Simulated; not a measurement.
**Angle-resolved view of trilayer T-SnO2**

How far below the vacuum do the levels of trilayer T-SnO2 lie, and where along the normal do they sit?

Calculated with an electronic-structure code; DFT, r2SCAN, plane-wave PAW, default files, scalar-relativistic, in the first sound run; inputs show where later runs differ.

### 1. The structure

It takes space group P6_3/mmc (No. 194, hexagonal). Conventional cell: a = 3.231 Å, b = 3.231 Å, c = 10.791 Å, α = 90.00°, β = 90.00°, γ = 120.00°. Nearest to Sn lie 6 O at 2.12 Å. O has 3 Sn at 2.12 Å nearest. Farther neighbours and most contacts between anions are not listed.

As a file:

```cif
data_structure
_symmetry_space_group_name_H-M 'P 1'
_symmetry_Int_Tables_number 1
_cell_length_a 3.2306
_cell_length_b 3.2306
_cell_length_c 10.7906
_cell_angle_alpha 90.000
_cell_angle_beta 90.000
_cell_angle_gamma 120.000
_cell_volume 97.53
loop_
_atom_site_label
_atom_site_type_symbol
_atom_site_fract_x
_atom_site_fract_y
_atom_site_fract_z
_atom_site_occupancy
Sn1 Sn 0.00000 0.00000 0.00000 1
Sn2 Sn 0.00000 0.00000 0.50000 1
O3 O 0.33333 0.66667 0.90586 1
O4 O 0.33333 0.66667 0.59414 1
O5 O 0.66667 0.33333 0.09414 1
O6 O 0.66667 0.33333 0.40586 1
```

### 2. The crystal that the slab is cut from

The crystal itself, as given and without relaxation, is the reference for what the surface changes.

The input, input.yaml:

```yaml
crystal:
  lattice:
    - [3.2305756168, 0.0, 0.0]
    - [-1.6152878084, 2.797760553, 0.0]
    - [0.0, 0.0, 10.790562]
  atoms:
    - { symbol: Sn, position: [0.0, 0.0, 0.0] }
    - { symbol: Sn, position: [0.0, 0.0, 0.5] }
    - { symbol: O, position: [0.3333333333, 0.6666666667, 0.905862] }
    - { symbol: O, position: [0.3333333333, 0.6666666667, 0.594138] }
    - { symbol: O, position: [0.6666666667, 0.3333333333, 0.094138] }
    - { symbol: O, position: [0.6666666667, 0.3333333333, 0.405862] }
kpoints:
  mp_grid: { grid: [12, 12, 4] }
scf:
  occupations: { method: fermi_dirac, width: 0.02 }
  n_extra_bands: 12
hamiltonian:
  xc: r2scan
  pseudopotentials: { kind: paw }
output:
  forces: true
  stress: true
  efg: { contact_densities: true }
  dos:
    projected: true
    de: 0.05
    e_range: [-30, 12]
    nscf_kmesh: { grid: [18, 18, 4] }
```

Command:

```bash
$ dft run input.yaml --threads 4 --pin off --max-ram 8192MiB --backend cpu --events-out ev --progress --plain --runs-dir out
```

Numbers of over 12 decimals in the logs are rounded to 6 here.

Log:

```text
scf.n_extra_bands = 12 over 26 filled bands (N_el = 52.0): the run solves 38 bands
Sn: output.efg is read without spin–orbit coupling, which moves field gradients at and beside such atoms by some per cent and up to a factor of two; PAW files take it under magnetization.noncollinear and magnetization.spin_orbit
Engine: dft, aarch64-unknown-linux-gnu
Pseudopotentials: kind: paw
Pseudopotential: Sn, paw, valence charge 14, recommended cutoff 500 eV (meta_gga), Sn.paw
Pseudopotential: O, paw, valence charge 6, recommended cutoff 500 eV (meta_gga), O.paw
Functional definition: r2SCAN
  parameter k0 = 0.174
  parameter k1 = 0.065
  parameter a1 = 4.9479
  exchange = r2scan_x(k0 = k0, k1 = k1, a1 = a1)
  correlation = r2scan_c
Crystal: 6 atoms, lattice volume = 97.529 Å³
Basis set: ecut = 500 eV, 2445 PW (Γ), exchange–correlation on 96×96×320 points (64 copies of the dense FFT grid, shifted against one another)
Bands: 38, of which v1, the nominal top of the filled ones, is band 26 counted from 1 (25 counted from 0)
Symmetry: 24 space group operations
Space group: P63/mmc (ITA 194), of the structure as read, at distance tolerance 4.6e-5 Å
k-points: 57 of 576
Non-local potential: Sn, projectors of the file, l = 0: 2, l = 1: 2, l = 2: 2, l = 3: 2
Non-local potential: O, projectors of the file, l = 0: 2, l = 1: 2, l = 2: 1
PAW form: soft (Blöchl's): semilocal exchange-correlation on the pseudo side does not see the compensation charge
PAW frozen core: Sn, regenerated for the run's functional (the file was generated under x = pbe(κ = 0.804, μ = 0.219515), c = pbe(β = 0.066725))
PAW frozen core: O, regenerated for the run's functional (the file was generated under x = pbe(κ = 0.804, μ = 0.219515), c = pbe(β = 0.066725))
PAW one-centre angular grid: Sn, 590 points (default); XC on 249 of its mesh's 2787 points in the sphere
PAW one-centre angular grid: O, 302 points (default); XC on 160 Gauss nodes
Initial density: superposition of atomic densities (neutral atoms: chi_scale 0, normalization atom), corrected by the library's trained network
Initial wavefunctions: pseudopotential atomic-orbital guess
Functional: x = r2scan, c = r2scan; τ floored in thin density (d = 2e-4 eV/Å³)
SCF iter   1: F=—  HF=-14350.811993 eV  |F-HF|=—  |Δ(HF+E_count)|=         —  Δρ=9.24e-3  dr2=7.41e-2  dr2_τ=2.23e-1  ethr=1.77e-3  ⟨swp⟩=6.4  Hψ=10126  notcnv=0  defer=63
preconditioner: auto → Resta (q_TF=auto, 2.457 Å⁻¹)  ε∞=2.5  [insulator: Δε(μ)=2.690 eV  Ē_g=22.127 eV  σ=0.020 eV  W_gap=1.00  n_scr=26 (ndim 8)  ℏωp=27.1 eV  f_vac=0.255  D(μ)=0.00/eV (n_scr^D=0)  ε∞_Penn≈2.5]
SCF iter   2: F=—  HF=-14350.919092 eV  |F-HF|=—  |Δ(HF+E_count)|=   1.07e-1  Δρ=5.19e-3  dr2=1.57e-2  dr2_τ=1.44e-3  ethr=1.42e-4  ⟨swp⟩=2.9  Hψ=3936  notcnv=0  defer=410
SCF iter   3: F=—  HF=-14350.917709 eV  |F-HF|=—  |Δ(HF+E_count)|=   1.38e-3  Δρ=1.14e-3  dr2=1.33e-3  dr2_τ=1.79e-4  ethr=3.01e-5  ⟨swp⟩=2.9  Hψ=2680  notcnv=0  defer=410
SCF iter   4: F=—  HF=-14350.917600 eV  |F-HF|=—  |Δ(HF+E_count)|=   1.10e-4  Δρ=2.94e-4  dr2=6.78e-5  dr2_τ=5.74e-6  ethr=2.56e-6  ⟨swp⟩=2.0  Hψ=2682  notcnv=0  defer=410
SCF iter   5: F=—  HF=-14350.917613 eV  |F-HF|=—  |Δ(HF+E_count)|=   1.31e-5  Δρ=9.26e-5  dr2=1.25e-5  dr2_τ=6.00e-7  ethr=1.30e-7  ⟨swp⟩=2.0  Hψ=2540  notcnv=0  defer=410
SCF iter   6: F=—  HF=-14350.917613 eV  |F-HF|=—  |Δ(HF+E_count)|=   2.37e-7  Δρ=3.86e-5  dr2=1.99e-6  dr2_τ=4.64e-8  ethr=2.39e-8  ⟨swp⟩=2.9  Hψ=3125  notcnv=0  defer=410
SCF iter   7: F=-14350.917613 eV  HF=-14350.917613 eV  |F-HF|=1.64e-8  |Δ(HF+E_count)|=   1.67e-8  Δρ=4.86e-6  dr2=3.46e-8  dr2_τ=9.77e-10  ethr=1.92e-10  ⟨swp⟩=10.5  Hψ=13041  notcnv=0
SCF 1 converged in 7 iterations: F = -14350.917613 eV  dr2 = 3.46e-8
  greatest PAW one-centre occupation: 0.995 electrons in one spin orbital (limit 2), on the Sn atom at site 1 (counted from 0), in its partial waves of l = 2
NSCF: frozen V_eff on 111 k-points
SCF converged after 7 iterations
Free energy (F): -14350.917613 eV
Harris-Foulkes:  -14350.917613 eV  (|F-HF|=1.64e-8)
Internal energy: -14350.917613 eV  (E = F + TS)
E sigma→0 (E₀):  -14350.917613 eV
Fermi energy:    5.492423 eV
--- Per-component energies (eV) ---
  E_band       = -385.976624
  E_kinetic    = 1077.143202
  E_local      = -4924.290894  (includes V_loc(G=0)·N_el)
  E_nonlocal   = 129.494746
  E_hartree    = 2411.623328
  E_xc         = -1034.825771
  E_vxc        = -622.329553  (∫ρ·V_xc dr)
  E_paw        = -8980.631585  (= ΣΔE_a)
  E_vpaw       = -909.540660  (= ΣTr[D̂ρ^β])
  E_aug_tail   = 0.003896  (compensation charges beyond the density's cutoff)
  E_vtau       = 40.289691  (kinetic-family band-sum trace: ∫τ·v_τ [+ j·A + Jᵃ·Aᵃ] dr)
  E_ewald      = -3030.777412
  E_core_change = 1.342876  (= ΣΔE_core)
  E_smearing   = -0.000000  (= −TS)
  E_closure    = 0.000000  (closes the sum)
  Σ components = -14350.917613   (vs F -14350.917613, Δ=0.00e0)
--- Forces (eV/Å), atoms counted from 1 ---
  atom   1  Sn    -0.00000000     0.00000000    -0.00000000
  atom   2  Sn    -0.00000000     0.00000000     0.00000000
  atom   3  O     -0.00000000     0.00000000     0.63055887
  atom   4  O     -0.00000000     0.00000000    -0.63055887
  atom   5  O      0.00000000    -0.00000000    -0.63055887
  atom   6  O      0.00000000    -0.00000000     0.63055887
  max |Σ_I F_I| component: 3.70e-17 eV/Å
--- Stress (GPa, compression-positive) ---
       -7.184912       0.000000       0.000000
        0.000000      -7.184912       0.000000
        0.000000       0.000000      -3.913136
  P = ⅓ Tr σ = -6.0943 GPa (-60.943 kbar)
--- PAW observables at the nuclei: V_zz in 10²¹ V/m², potentials from the cell's mean, atoms counted from 1 ---
  atom   1  Sn V_zz =   +12.077203   η = 0.0000   by run symmetry: allowed
            electrostatic potential = -8169.223167 V   contact ρ = 1235458.760496 e/Å³
  atom   2  Sn V_zz =   +12.077203   η = 0.0000   by run symmetry: allowed
            electrostatic potential = -8169.223167 V   contact ρ = 1235458.760496 e/Å³
  atom   3  O  V_zz =    -6.801994   η = 0.0000   by run symmetry: allowed
            electrostatic potential = -622.027273 V   contact ρ = 2153.998903 e/Å³
  atom   4  O  V_zz =    -6.801994   η = 0.0000   by run symmetry: allowed
            electrostatic potential = -622.027273 V   contact ρ = 2153.998903 e/Å³
  atom   5  O  V_zz =    -6.801994   η = 0.0000   by run symmetry: allowed
            electrostatic potential = -622.027273 V   contact ρ = 2153.998903 e/Å³
  atom   6  O  V_zz =    -6.801994   η = 0.0000   by run symmetry: allowed
            electrostatic potential = -622.027273 V   contact ρ = 2153.998903 e/Å³
--- Band table (eV; the first three rows and the last of 57) ---
  k-point 0: bands = [... 22 lower, 3.2801, 3.3038, 3.3038, 3.7642, 6.7628, 7.4863, 10.2177, 10.6521, ... 8 higher]
  k-point 1: bands = [... 22 lower, 3.2838, 3.3004, 3.3004, 3.6704, 6.8720, 7.3803, 10.2869, 10.5924, ... 8 higher]
  k-point 2: bands = [... 22 lower, 3.2923, 3.2923, 3.4548, 3.4548, 7.1277, 7.1277, 10.4442, 10.4442, ... 8 higher]
  k-point 56: bands = [... 22 lower, 3.7499, 3.7499, 3.9678, 3.9678, 10.8997, 10.8997, 14.5008, 14.5008, ... 8 higher]
```

Elapsed: 12 s, on 4 threads of Arm Neoverse V2, shared host; peak memory 0.78 GiB; 46 s of CPU time.

The column dr2 measures how far the density is from self-consistency, as an energy; F and HF (Harris–Foulkes) agree once it is small.

This step gave:

```
free energy                                    : -14350.9176 eV
Fermi energy                                   : 5.492 eV
symmetry operations                            : 24
pressure                                       : -6.094 GPa
gap on the k-mesh                              : 2.609 eV
zero of energy                                 : valence-band maximum
share of occupied states in no projected shell : 0.0053 of the occupied states in the window
```

Simulated valence spectra by photon energy, shown to 13 eV, since a deeper line would dwarf them at some energies; the 100 % can be that line's tail at the edge; this run's widths, added to any smearing of the DOS itself: Gaussian 0.1 eV, Lorentzian 0.05 eV plus 0.08 an eV of depth. The intensity by binding energy, zero at the valence-band maximum; values in % of the maximum within 13 eV:

| binding energy (eV) | 21.2 eV | 40.8 eV | 1486.7 eV | 8047.8 eV |
| --- | --- | --- | --- | --- |
| -1.0 | 0.836 | 0.902 | 5.46 | 1.54 |
| -0.5 | 1.74 | 1.81 | 6.53 | 1.81 |
| 0.0 | 35.9 | 35.9 | 32.9 | 5.36 |
| 0.5 | 89.4 | 89.4 | 86.2 | 13.4 |
| 1.0 | 22.1 | 22.0 | 30.2 | 8.23 |
| 1.5 | 44.0 | 43.4 | 55.7 | 19.3 |
| 2.0 | 23.6 | 23.1 | 37.9 | 16.1 |
| 2.5 | 24.2 | 23.5 | 44.0 | 20.7 |
| 3.0 | 28.8 | 27.7 | 57.3 | 29.5 |
| 3.5 | 24.4 | 23.5 | 61.7 | 34.1 |
| 4.0 | 25.7 | 24.9 | 77.9 | 51.0 |
| 4.5 | 8.77 | 8.96 | 44.9 | 36.7 |
| 5.0 | 6.42 | 6.82 | 44.2 | 42.5 |
| 5.5 | 7.43 | 7.92 | 54.1 | 59.3 |
| 6.0 | 10.6 | 11.1 | 75.4 | 93.4 |
| 6.5 | 5.72 | 6.09 | 45.3 | 52.3 |
| 7.0 | 1.65 | 1.89 | 20.7 | 15.3 |
| 7.5 | 0.816 | 1.05 | 16.7 | 8.38 |
| 8.0 | 0.513 | 0.757 | 16.0 | 6.22 |
| 8.5 | 0.363 | 0.625 | 16.5 | 5.41 |
| 9.0 | 0.274 | 0.561 | 17.4 | 5.14 |
| 9.5 | 0.217 | 0.533 | 18.8 | 5.17 |
| 10.0 | 0.177 | 0.528 | 20.6 | 5.39 |
| 10.5 | 0.148 | 0.540 | 22.8 | 5.78 |
| 11.0 | 0.126 | 0.569 | 25.5 | 6.33 |
| 11.5 | - | 0.614 | 28.8 | 7.06 |
| 12.0 | - | 0.678 | 32.9 | 8.03 |
| 12.5 | - | 0.767 | 38.1 | 9.32 |

The spectra weight each projected shell by its atomic cross section (Dirac–Hartree–Slater) and angular factor, for unpolarised light with the analyser at 90° from the beam. Broadening, on top of any smearing of the DOS itself: a Gaussian of 0.1 eV and a Lorentzian of 0.05 eV plus 0.08 times the binding energy (full widths), Fermi edge at 20 K. Curves are cut 10 eV under the photon energy, above any shell that the free atom's threshold puts out of reach, or at the lower edge of the window: 11.2 eV at 21.2 eV, 22.8 eV at 40.8 eV, 22.8 eV at 1486.7 eV and 22.8 eV at 8047.8 eV. Dipole terms alone, which is rough above 3 keV; no background, satellites or final-state effects.

Share of each shell in the spectrum's area (%), by photon energy:

| shell | 21.2 eV | 40.8 eV | 1486.7 eV | 8047.8 eV |
| --- | --- | --- | --- | --- |
| Sn 5s | 0.0 | 0.2 | 1.5 | 11.2 |
| Sn 5p | 2.4 | 0.4 | 1.3 | 5.0 |
| Sn 4d | 0.0 | 33.2 | 86.8 | 69.7 |
| O 2s | 0.0 | 5.9 | 9.1 | 13.7 |
| O 2p | 97.6 | 60.3 | 1.3 | 0.3 |

Cross sections used, in Mb an electron:

| shell | 21.2 eV | 40.8 eV | 1486.7 eV | 8047.8 eV |
| --- | --- | --- | --- | --- |
| Sn 5s | 0.0091 | 0.048 | 6.1e-4 | 2.4e-5 |
| Sn 5p | 0.64 | 0.081 | 3.7e-4 | 7.9e-6 |
| Sn 4d | - | 1.2 | 0.0037 | 1.7e-5 |
| O 2s | - | 0.40 | 9.4e-4 | 7.3e-6 |
| O 2p | 2.7 | 1.6 | 6.3e-5 | 9.4e-8 |

(Part 1 of 4 ends here.)

[Logs are printed without paths, hosts, clocks, repeated set-up lines and the standing remarks that a program may print on its own settings, such as how far it seeks lower states.]

[Hosts, paths, dates, database ids (printed as entryN), source tags and the programs' standing remarks are cut or masked in the printed files.]

[Maps of the electrostatic potential energy from the program leave out the sawtooth potential of an applied field or a dipole correction, so their vacuum need not be flat; work functions include it.]
